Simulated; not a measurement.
**What other settings do to the phonons of CeS (Fm-3m)**

Which inputs matter for the phonons of CeS (Fm-3m), and which break the run?

Method: DFT LDA+U, scalar-relativistic, plane waves, PAW.

**1. Set-up**

Symmetry: Fm-3m, No. 225, cubic system. Conventional cell: a = 5.536 Å, b = 5.536 Å, c = 5.536 Å, α = 90.00°, β = 90.00°, γ = 90.00°. Nearest to Ce lie 6 S at 2.77 Å. Nearest to S lie 6 Ce at 2.77 Å. Farther neighbours and most contacts between anions are not listed.

As a file:

```cif
data_structure
_symmetry_space_group_name_H-M 'Fm-3m'
_symmetry_Int_Tables_number 225
_cell_length_a 5.5361
_cell_length_b 5.5361
_cell_length_c 5.5361
_cell_angle_alpha 90.000
_cell_angle_beta 90.000
_cell_angle_gamma 90.000
_cell_volume 169.67
loop_
_atom_site_label
_atom_site_type_symbol
_atom_site_symmetry_multiplicity
_atom_site_Wyckoff_symbol
_atom_site_fract_x
_atom_site_fract_y
_atom_site_fract_z
_atom_site_occupancy
Ce1 Ce 4 a 0.00000 0.00000 0.00000 1
S1 S 4 b 0.50000 0.00000 0.00000 1
```

**2. Zone-centre response**

The cell comes from relaxations at this level that are not shown. The zone centre comes first: it holds the modes that light can see, as far as symmetry allows. No field response is asked, since the mesh shows no gap.

input.yaml reads:

```yaml
crystal:
  lattice:
    - [0.0, 2.7680615378, 2.7680615378]
    - [2.7680615378, 0.0, 2.7680615378]
    - [2.7680615378, 2.7680615378, 0.0]
  atoms:
    - { symbol: Ce, position: [0.0, 0.0, 0.0] }
    - { symbol: S, position: [0.5, 0.5, 0.5] }
kpoints:
  mp_grid: { grid: [16, 16, 16] }
hamiltonian:
  xc: lda
  hubbard: { sites: [{ species: Ce, l: f, u_eff: 5.0 }] }
scf:
  occupations: { method: methfessel_paxton, width: 0.2 }
  convergence: { dr2_threshold: 1.0e-10 }
output:
  eigenvalues: true
phonons:
  method: dfpt
```

Started as:

```bash
dft run input.yaml --threads 4 --pin off --max-ram 14336MiB --backend cpu --events-out ev --progress --plain --runs-dir out
```

Numbers of over 12 decimals in the logs are rounded to 6 here.

Log:

```text
Ce: projections on atomic orbitals take those of the free atom [Kr 4d10] 4f1 5s2 5p6 5d1 6s2, of charge +0.00 (hamiltonian.pseudopotentials.projection_atoms); the dataset's partial waves leave at most 1.4e-5 of an orbital's norm unspanned inside its sphere
S: projections on atomic orbitals take those of the free atom [Ne] 3s2 3p4, of charge +0.00 (hamiltonian.pseudopotentials.projection_atoms); the dataset's partial waves leave at most 1.6e-7 of an orbital's norm unspanned inside its sphere
band count auto-derived: 19, from the close of a first SCF at 13 (N_el = 18.0; filled up to band 9; 13 by the electrons, moments and atoms)
Engine: dft, aarch64-unknown-linux-gnu
Pseudopotentials: kind: paw
Pseudopotential: Ce, paw, valence charge 12, recommended cutoff 420 eV (normal), Ce.paw
Pseudopotential: S, paw, valence charge 6, recommended cutoff 420 eV (normal), S.paw
Functional definition: SPW92
  exchange = slater_x
  correlation = pw_c
Crystal: 2 atoms, lattice volume = 42.419 Å³
Basis set: ecut = 420 eV, 869 PW (Γ), exchange–correlation on 54×54×54 points (8 copies of the dense FFT grid, shifted against one another)
Bands: 13, of which v1, the nominal top of the filled ones, is band 9 counted from 1 (8 counted from 0)
Symmetry: 48 space group operations
k-points: 349 of 4096 (irreducible under 8 space group operations, time reversal used)
Non-local potential: Ce, projectors of the file, l = 0: 3, l = 1: 2, l = 2: 2, l = 3: 3
Non-local potential: S, projectors of the file, l = 0: 2, l = 1: 2, l = 2: 2
PAW form: soft (Blöchl's): semilocal exchange-correlation on the pseudo side does not see the compensation charge
PAW frozen core: Ce, regenerated for the run's functional, and the local potential with it (the file was generated under x = pbe(κ = 0.804, μ = 0.219515), c = pbe(β = 0.066725))
PAW frozen core: S, regenerated for the run's functional, and the local potential with it (the file was generated under x = pbe(κ = 0.804, μ = 0.219515), c = pbe(β = 0.066725))
PAW one-centre angular grid: Ce, 590 points (default); XC on 64 Gauss nodes
PAW one-centre angular grid: S, 110 points (default); XC on 64 Gauss nodes
Initial density: superposition of atomic densities (chi_scale 0.1, normalization cell, long waves kept (reshape's long-wave potential 0.00 eV rms))
Initial wavefunctions: pseudopotential atomic-orbital guess
Functional: x = slater, c = lda
SCF iter   1: F=—  HF=-7272.837458 eV  |F-HF|=—  |Δ(HF+E_count)|=         —  Δρ=2.01e-1  dr2=9.71e0  ethr=3.10e-3  ⟨swp⟩=4.9  Hψ=25312  notcnv=0
preconditioner: auto → Kerker (q_TF=auto, 2.365 Å⁻¹)  [metal: Δε(μ)=0.010 eV  Ē_g=13.594 eV  σ=0.200 eV  W_gap=0.04  n_scr=14 (ndim 8)  ℏωp=22.8 eV  f_vac=0.002  D(μ)=1.12/eV (n_scr^D=8)]
SCF iter   2: F=—  HF=-7269.180830 eV  |F-HF|=—  |Δ(HF+E_count)|=    3.66e0  S|Δr|=    0.00e0  Δρ=7.96e-2  dr2=9.17e-1  ethr=3.10e-3  ⟨swp⟩=7.1  Hψ=19936  notcnv=0  defer=62
SCF iter   3: F=—  HF=-7269.188938 eV  |F-HF|=—  |Δ(HF+E_count)|=   8.11e-3  S|Δr|=    0.00e0  Δρ=7.29e-2  dr2=2.27e0  ethr=3.10e-3  ⟨swp⟩=4.7  Hψ=15675  notcnv=5  defer=15  recentre
SCF iter   4: F=—  HF=-7270.910826 eV  |F-HF|=—  |Δ(HF+E_count)|=    1.72e0  S|Δr|=    0.00e0  Δρ=1.26e-1  dr2=6.11e0  ethr=3.10e-3  ⟨swp⟩=3.5  Hψ=17709  notcnv=0
SCF iter   5: F=—  HF=-7269.154504 eV  |F-HF|=—  |Δ(HF+E_count)|=    1.76e0  S|Δr|=    0.00e0  Δρ=4.37e-2  dr2=7.79e-1  ethr=3.10e-3  ⟨swp⟩=4.8  Hψ=15956  notcnv=0  defer=10
SCF iter   6: F=—  HF=-7269.020987 eV  |F-HF|=—  |Δ(HF+E_count)|=   1.34e-1  S|Δr|=    0.00e0  Δρ=1.66e-2  dr2=1.08e-1  ethr=3.10e-3  ⟨swp⟩=5.2  Hψ=12842  notcnv=0  defer=15
SCF iter   7: F=—  HF=-7269.033257 eV  |F-HF|=—  |Δ(HF+E_count)|=   1.23e-2  S|Δr|=    0.00e0  Δρ=2.20e-2  dr2=1.93e-1  ethr=6.02e-4  ⟨swp⟩=1.2  Hψ=5854  notcnv=0
SCF iter   8: F=—  HF=-7269.009124 eV  |F-HF|=—  |Δ(HF+E_count)|=   2.41e-2  S|Δr|=    0.00e0  Δρ=4.16e-4  dr2=7.29e-5  ethr=6.02e-4  ⟨swp⟩=2.6  Hψ=8224  notcnv=0
SCF iter   9: F=—  HF=-7269.009207 eV  |F-HF|=—  |Δ(HF+E_count)|=   8.32e-5  S|Δr|=    0.00e0  Δρ=1.18e-3  dr2=5.25e-4  ethr=4.05e-7  ⟨swp⟩=5.2  Hψ=13099  notcnv=0
SCF iter  10: F=—  HF=-7269.009230 eV  |F-HF|=—  |Δ(HF+E_count)|=   2.30e-5  S|Δr|=    0.00e0  Δρ=8.57e-4  dr2=2.96e-4  ethr=4.05e-7  ⟨swp⟩=3.8  Hψ=11246  notcnv=0
[...]
SCF iter  15: F=—  HF=-7269.009189 eV  |F-HF|=—  |Δ(HF+E_count)|=   1.09e-7  S|Δr|=    0.00e0  Δρ=1.43e-6  dr2=6.69e-10  ethr=4.26e-12  ⟨swp⟩=7.5  Hψ=13740  notcnv=0
SCF iter  16: F=—  HF=-7269.009189 eV  |F-HF|=—  |Δ(HF+E_count)|=   1.37e-9  S|Δr|=    0.00e0  Δρ=2.15e-6  dr2=9.03e-10  ethr=3.71e-12  ⟨swp⟩=5.7  Hψ=12376  notcnv=3
SCF iter  17: F=-7269.009189 eV  HF=-7269.009189 eV  |F-HF|=1.18e-11  |Δ(HF+E_count)|=   3.84e-8  S|Δr|=    0.00e0  Δρ=3.60e-7  dr2=3.21e-11  ethr=1.00e-12  ⟨swp⟩=1.7  Hψ=18402  notcnv=0
SCF 1, on 13 bands, converged in 17 iterations: F = -7269.009189 eV; the run's SCF on all bands comes behind
  greatest PAW one-centre occupation: 0.986 electrons in one spin orbital (limit 2), on the Ce atom at site 0 (counted from 0), in its partial waves of l = 0
Bands: 19, of which v1, the nominal top of the filled ones, is band 9 counted from 1 (8 counted from 0)
Initial density: handed on by an earlier stage of this run
iter 1 solved again at ethr=1.88e-6 eV; its pass at ethr=3.10e-3 eV (dr2=3.39e-4 eV) is discarded
SCF iter   1: F=—  HF=-7269.009180 eV  |F-HF|=—  |Δ(HF+E_count)|=         —  Δρ=5.94e-6  dr2=1.30e-8  ethr=1.88e-6  ⟨swp⟩=2.1  Hψ=112322  notcnv=0
automatic band count: the SCF goes on with 29 bands, as 19 were too few: they end inside the smearing window of the response
eigensolver tolerance schedule: the retry pair's looser diagonalisation over-reported the residual by 25964.10 of it (diagonalisation noise at an unbounded share of the residual, at the tolerance the schedule requests for it); recorded, not acted on — ethr = c·dr2/N_el stays at c = 1.0e-1
preconditioner: auto → Kerker (q_TF=auto, 2.365 Å⁻¹)  [metal: Δε(μ)=0.007 eV  Ē_g=17.041 eV  σ=0.200 eV  W_gap=0.03  n_scr=14 (ndim 8)  ℏωp=22.8 eV  f_vac=0.004  D(μ)=2.80/eV (n_scr^D=26)]
SCF iter   2: F=—  HF=-7269.009182 eV  |F-HF|=—  |Δ(HF+E_count)|=   1.57e-6  S|Δr|=    0.00e0  Δρ=7.54e-6  dr2=2.10e-8  ethr=7.25e-11  ⟨swp⟩=3.0  Hψ=16197  notcnv=0
SCF iter   3: F=—  HF=-7269.009182 eV  |F-HF|=—  |Δ(HF+E_count)|=   5.52e-9  S|Δr|=    0.00e0  Δρ=3.17e-6  dr2=3.49e-9  ethr=7.25e-11  ⟨swp⟩=2.4  Hψ=14548  notcnv=0
SCF iter   4: F=—  HF=-7269.009182 eV  |F-HF|=—  |Δ(HF+E_count)|=   8.83e-9  S|Δr|=    0.00e0  Δρ=1.06e-6  dr2=4.02e-10  ethr=1.94e-11  ⟨swp⟩=1.0  Hψ=10121  notcnv=0
SCF iter   5: F=—  HF=-7269.009182 eV  |F-HF|=—  |Δ(HF+E_count)|=  3.27e-10  S|Δr|=    0.00e0  Δρ=6.17e-7  dr2=1.28e-10  ethr=2.23e-12  ⟨swp⟩=1.0  Hψ=10121  notcnv=0
SCF iter   6: F=-7269.009182 eV  HF=-7269.009182 eV  |F-HF|=1.82e-12  |Δ(HF+E_count)|=  5.46e-12  S|Δr|=    0.00e0  Δρ=7.20e-8  dr2=2.15e-12  ethr=1.00e-12  ⟨swp⟩=6.6  Hψ=32260  notcnv=0
SCF 2 converged in 6 iterations: F = -7269.009182 eV  dr2 = 2.15e-12
DFPT response loops at Γ: preconditioner auto → Kerker (q_TF=auto, 2.365 Å⁻¹) (partly filled bands, converged f_vac=0.004); β = 1.00, the filter's whole step (`scf.mixing.beta` (0.50) is not read by the response loops under this deck's `scf.mixing.preconditioner`; to damp them name `kerker` or `kerker_dos`, under which they read `scf.mixing.beta`, and type it under 1.00, their step now; both keys bind the ground state too); Broyden in place of MSR1
SCF converged after 23 iterations (17 of them on 13 bands)
Stability not checked: this state was not tested for a lower state beside it, because cold or Methfessel-Paxton smearing, or corrected tetrahedra, fill the levels in a way that the test cannot read (fill_not_monotonic; see scf.lower_state_search)
Free energy (F): -7269.009182 eV
Harris-Foulkes:  -7269.009182 eV  (|F-HF|=1.82e-12)
Internal energy: -7269.038150 eV  (E = F + TS)
E sigma→0 (E₀):  -7269.016424 eV
Entropy (-TS):   0.028968 eV (14.484 meV/atom)
Fermi energy:    14.292237 eV
--- Per-component energies (eV) ---
  E_band       = 15.827167
  E_kinetic    = 495.654832
  E_local      = -403.180178  (includes V_loc(G=0)·N_el)
  E_nonlocal   = -27.880588
  E_hartree    = 131.544047
  E_xc         = -326.420898
  E_vxc        = -345.966838  (∫ρ·V_xc dr)
  E_hubbard    = 1.991167  (on-site DFT+U / exact-exchange correction)
  E_vhub       = 1.802456  (the Hubbard potential's part of the band-sum identity)
  E_paw        = -5863.971464  (= ΣΔE_a)
  E_vpaw       = 32.309416  (= ΣTr[D̂ρ^β])
  E_aug_tail   = 0.000002  (compensation charges beyond the density's cutoff)
  E_ewald      = -1277.363617
  E_core_change = 0.588548  (= ΣΔE_core)
  E_smearing   = 0.028968  (= −TS)
  E_closure    = -0.000000  (closes the sum)
  Σ components = -7269.009182   (vs F -7269.009182, Δ=0.00e0)
--- Band table (eV; the first three rows and the last of 349) ---
  k-point 0: bands = [... 5 lower, 10.8702, 10.8702, 10.8702, 13.8666, 13.8666, 13.8666, 14.6193, 14.8914, ... 16 higher]
  k-point 1: bands = [... 5 lower, 10.6989, 10.7470, 10.7470, 13.8374, 13.9283, 13.9283, 14.6699, 14.8092, ... 16 higher]
  k-point 2: bands = [... 5 lower, 10.2593, 10.4389, 10.4389, 13.8019, 14.0951, 14.0951, 14.7448, 14.7448, ... 16 higher]
  k-point 348: bands = [... 5 lower, 9.0391, 10.2631, 10.2631, 14.0688, 14.0688, 14.6065, 14.8047, 14.8047, ... 16 higher]
Occupation matrices written to <dir>
--- Phonons (Γ-DFPT): 2 representative perturbations + reference, on 349 of 4096 k-points (Σ response iterations 20) ---
  k mesh reduced under 8 symmetry operations, with k and −k counted as one. Each operation leaves every solved perturbation unchanged. A smaller set is not considered because the run has a Hubbard term
  ASR residual: 3.544e-5 → 0.000e0 eV/Å²; symmetrization residual: 4.388e-9 eV/Å²
  ASR residual per site (eV/Å²): 3.54e-5 9.63e-6
  Γ frequencies (cm⁻¹): 0.00 0.00 0.00 296.96 296.96 296.96
  non-analytic LO–TO correction: not included (Born effective charges unavailable; polar crystals: no LO–TO splitting at Γ)
```

Elapsed: 53 s, on 4 threads of Arm Neoverse V2, shared host; peak memory 1.3 GiB; 3.3 min of CPU time.

The column dr2 measures how far the density is from self-consistency, as an energy; F and HF (Harris–Foulkes) agree once it is small.

This run has no spin polarisation, although Ce can carry a moment.

This step gave:

* volume per atom: 21.21 Å³
* gap on the k-mesh: 0 eV
* sum-rule residual before enforcement: 3.54e-5 eV/Å²
* point group: m-3m
* highest optical mode at the zone centre (no LO-TO term): 297.0 cm⁻¹
* lowest optical zone-centre mode: 297.0 cm⁻¹

Patterns of degenerate modes are one choice out of their space. Modes at Γ, with each element's share of the kinetic energy:

```tsv
mode	frequency (cm⁻¹)	symmetry	Ce %	S %
1	0.0	acoustic	81	19
2	0.0	acoustic	81	19
3	0.0	acoustic	81	19
4	297.0	T1u	19	81
5	297.0	T1u	19	81
6	297.0	T1u	19	81
```

Displacements in mode 6 (297.0 cm⁻¹), the largest set to 1:
```
Ce1  0.00 -0.23  0.01
S2   0.00  1.00 -0.03
```

Before it was imposed, the acoustic sum rule was missed by 3.5e-5 eV/Å². Small misses are needed for a sound result but don't prove that mesh and cutoff are converged. The lowest optical mode is real, 297 cm⁻¹.

**3. Response at finite wavevector**

Stability and thermal properties need the whole zone. Linear response on a 4×4×4 q mesh gives force constants as far as a supercell of that size would.

Changes to input.yaml since step 2:

```diff
@@ -20 +20,8 @@
   method: dfpt
+  qmesh: [4, 4, 4]
+  temperatures: { t_max: 1000, t_step: 50 }
+  qpath:
+    path:
+      - [[0.0, 0.0, 0.0], [0.5, 0.0, 0.5], [0.625, 0.25, 0.625]]
+      - [[0.375, 0.375, 0.75], [0.0, 0.0, 0.0], [0.5, 0.5, 0.5], [0.5, 0.25, 0.75], [0.5, 0.0, 0.5]]
+    npoints: 10
```

Log:

```text
[...]
Crystal: 2 atoms, lattice volume = 42.419 Å³
Basis set: ecut = 420 eV, 869 PW (Γ), exchange–correlation on 54×54×54 points (8 copies of the dense FFT grid, shifted against one another)
Bands: 13, of which v1, the nominal top of the filled ones, is band 9 counted from 1 (8 counted from 0)
Symmetry: 48 space group operations
k-points: 349 of 4096 (irreducible under 8 space group operations, time reversal used)
[...]
SCF iter   1: F=—  HF=-7272.837458 eV  |F-HF|=—  |Δ(HF+E_count)|=         —  Δρ=2.01e-1  dr2=9.71e0  ethr=3.10e-3  ⟨swp⟩=4.9  Hψ=25312  notcnv=0
[...]
SCF iter  17: F=-7269.009189 eV  HF=-7269.009189 eV  |F-HF|=1.18e-11  |Δ(HF+E_count)|=   3.84e-8  S|Δr|=    0.00e0  Δρ=3.60e-7  dr2=3.21e-11  ethr=1.00e-12  ⟨swp⟩=1.7  Hψ=18402  notcnv=0
SCF 1, on 13 bands, converged in 17 iterations: F = -7269.009189 eV; the run's SCF on all bands comes behind
[...]
Bands: 19, of which v1, the nominal top of the filled ones, is band 9 counted from 1 (8 counted from 0)
[...]
SCF iter   6: F=-7269.009182 eV  HF=-7269.009182 eV  |F-HF|=1.82e-12  |Δ(HF+E_count)|=  5.46e-12  S|Δr|=    0.00e0  Δρ=7.20e-8  dr2=2.15e-12  ethr=1.00e-12  ⟨swp⟩=6.6  Hψ=32260  notcnv=0
SCF 2 converged in 6 iterations: F = -7269.009182 eV  dr2 = 2.15e-12
k-points: 145 of 4096
[...]
SCF iter   5: F=-7269.009189 eV  HF=-7269.009189 eV  |F-HF|=2.09e-11  |Δ(HF+E_count)|=  1.14e-10  S|Δr|=    0.00e0  Δρ=3.61e-7  dr2=3.56e-11  ethr=1.00e-12  ⟨swp⟩=3.0  Hψ=4684  notcnv=0
SCF 3, on 13 bands, converged in 5 iterations: F = -7269.009189 eV; the run's SCF on all bands comes behind
[...]
SCF iter   5: F=-7269.009182 eV  HF=-7269.009182 eV  |F-HF|=3.27e-11  |Δ(HF+E_count)|=  1.27e-11  S|Δr|=    0.00e0  Δρ=4.31e-7  dr2=6.43e-11  ethr=1.00e-12  ⟨swp⟩=3.3  Hψ=6400  notcnv=0
SCF 4 converged in 5 iterations: F = -7269.009182 eV  dr2 = 6.43e-11
phonons: the bands overlap, so this run is a metal and interpolates without the dipole-dipole term. If the crystal is really an insulator or semiconductor, its LO-TO splitting is missing
[...]
NSCF: frozen V_eff on 145 k-points
[...]
DFPT response loops at q = (0, 0, 0.25) (fractional): preconditioner auto → Kerker (q_TF=auto, 2.365 Å⁻¹) (partly filled bands, converged f_vac=0.004); β = 1.00, the filter's whole step (`scf.mixing.beta` (0.50) is not read by the response loops under this deck's `scf.mixing.preconditioner`; to damp them name `kerker` or `kerker_dos`, under which they read `scf.mixing.beta`, and type it under 1.00, their step now; both keys bind the ground state too); Anderson in place of MSR1; while a model of the screening serves, it and β = 1 on shorter waves in the place of filter and β
[...]
SCF converged after 23 iterations (17 of them on 13 bands)
[...]
Free energy (F): -7269.009182 eV
[...]
Internal energy: -7269.038150 eV  (E = F + TS)
E sigma→0 (E₀):  -7269.016424 eV
Entropy (-TS):   0.028968 eV (14.484 meV/atom)
Fermi energy:    14.292237 eV
[...]
--- Band table (eV; the first three rows and the last of 349) ---
  k-point 0: bands = [... 5 lower, 10.8702, 10.8702, 10.8702, 13.8666, 13.8666, 13.8666, 14.6193, 14.8914, ... 16 higher]
  k-point 1: bands = [... 5 lower, 10.6989, 10.7470, 10.7470, 13.8374, 13.9283, 13.9283, 14.6699, 14.8092, ... 16 higher]
  k-point 2: bands = [... 5 lower, 10.2593, 10.4389, 10.4389, 13.8019, 14.0951, 14.0951, 14.7448, 14.7448, ... 16 higher]
  k-point 348: bands = [... 5 lower, 9.0391, 10.2631, 10.2631, 14.0688, 14.0688, 14.6065, 14.8047, 14.8047, ... 16 higher]
Occupation matrices written to <dir>
[...]
ASR residual: 3.544e-5 → 0.000e0 eV/Å²; symmetrization residual: 4.388e-9 eV/Å²
  ASR residual per site (eV/Å²): 3.54e-5 9.63e-6
  Γ frequencies (cm⁻¹): 0.00 0.00 0.00 296.96 296.96 296.96
--- Phonons (arbitrary-q DFPT): 8 irreducible q on the 4×4×4 mesh ---
  q = [0.0000, 0.0000, 0.0000] (star 1, of the zone-centre solve; hermiticity 1.04e-9, symmetrization 5.02e-14): 0.00 0.00 0.00 296.96 296.96 296.96
  q = [0.0000, 0.0000, 0.2500] (star 8, 2 solved perturbations in 2176 linear systems a pass and spin channel, the states on 816 of 4096 k-point pairs; hermiticity 5.94e-10, symmetrization 3.93e-13): 90.13 90.13 105.29 305.99 312.68 312.68
[...]
sum rule: each row above includes the acoustic sum rule's correction from the zone centre's row sums; it moved no ω² by more than (0.29 cm⁻¹)²
  mesh force constants: q→R imaginary residual 4.91e-18; ASR residual 3.544e-5 → 0.000e0 eV/Å²; symmetrization residual 1.421e-14 eV/Å²
  interpolated dispersion: 62 rows × 6 modes
  density of states and harmonic sums: on the 20×20×20 q-mesh, interpolated from the force constants of a 4×4×4 supercell (no non-analytic term)
  largest difference from the sums on the solved wave vectors: F 1.19e-2 eV, S 1.59e-5 and C_V 4.01e-6 eV/K
  zero-point energy: 0.077872 eV/cell   skipped modes (ω ≤ 0): 3   left out of the sums: 6.25e-5 of the cell's modes: C_V's classical limit lies that fraction below 3 k_B per atom; for a crystal, a wire or a layer, F and S can be off by more, and a phonons.interpolated_qmesh denser along its periods is the remedy for the sampling
```

Wall time 21 min (4 threads); peak memory 11 GiB; 73 min of CPU time.

Numbers from this step:

```yaml
lowest_frequency_on_the_path: 0 cm⁻¹
highest_frequency_on_the_path_or_at_a_solved_wavevector: 338.9 cm⁻¹
mean_frequency: 209.4 cm⁻¹
debye_temperature_second_moment: 435 K
logarithmic_mean_frequency: 179.4 cm⁻¹
lowest_mode_on_the_q_mesh_acoustic_modes_at_gamma_apart: 59.46 cm⁻¹
zero_point_energy_per_atom: 38.94 meV
heat_capacity_at_300_k: 22.56 J/(mol atoms K)
vibrational_entropy_at_300_k: 29.94 J/(mol atoms K)
edges_of_the_widest_gap_between_branches_on_path_and_mesh: 134.9, 292 cm⁻¹
```

Frequencies (cm⁻¹) solved at each irreducible wavevector; negative means imaginary. Frequencies by wavevector, by row:

```tsv
q in reciprocal lattice units	star	mode 1	mode 2	mode 3	mode 4	mode 5	mode 6
0 0 0	1	0	0	0	297	297	297
0 0 0.25	8	90.1	90.1	105.3	306	312.7	312.7
0 0 -0.5	4	126.4	126.4	134.9	309.3	324.4	324.4
0 0.25 0.25	6	59.5	59.5	128.8	294	294	335.3
0 0.25 -0.5	24	108.2	110.9	116.8	304.4	314.6	332.8
0 0.25 -0.25	12	79.6	124.1	131	293.8	324.1	330.1
0 -0.5 -0.5	3	89.8	89.8	97.1	292.8	292.8	300.3
0.25 -0.5 -0.25	6	95.5	95.5	127	294.6	294.6	338.9
```

Symmetry leaves 8 wavevectors to solve. The lowest mode among them, the acoustic zeros apart, lies at q = (0, 0.25, 0.25) and is real, 59.5 cm⁻¹.

**4. Test: Raman on, field off**

The change under test: Raman on, field off. Against the base run the input also has no q mesh and a cap on SCF iterations.

input.yaml, the sections that differ from step 3:

```yaml
scf:
  occupations: { method: methfessel_paxton, width: 0.2 }
  convergence: { dr2_threshold: 1.0e-10 }
  max_iter: 60
phonons:
  method: dfpt
  raman: true
  dielectric: false
# crystal, kpoints, hamiltonian, output: as in step 3
```

Log:

```text
Error: invalid value for `phonons.raman`: set without dielectric: true under method: dfpt — Raman tensors are formed of the response to a field; remove raman, or set dielectric: true
```

Wall time 0.02 s (4 threads); peak memory 0.031 GiB.

The program refused the input before any cycle.

The program's message: “Error: invalid value for `phonons.raman`: set without dielectric: true under method: dfpt — Raman tensors are formed of the response to a field; remove raman, or set dielectric: true”

The fault put into the input: Raman tensors without the field response.

(Part 1 of 2 ends here.)

[Logs are printed without paths, hosts, clocks, repeated set-up lines and the standing remarks that a program may print on its own settings, such as how far it seeks lower states.]

[Hosts, paths, dates, database ids (printed as entryN), source tags and the programs' standing remarks are cut or masked in the printed files.]
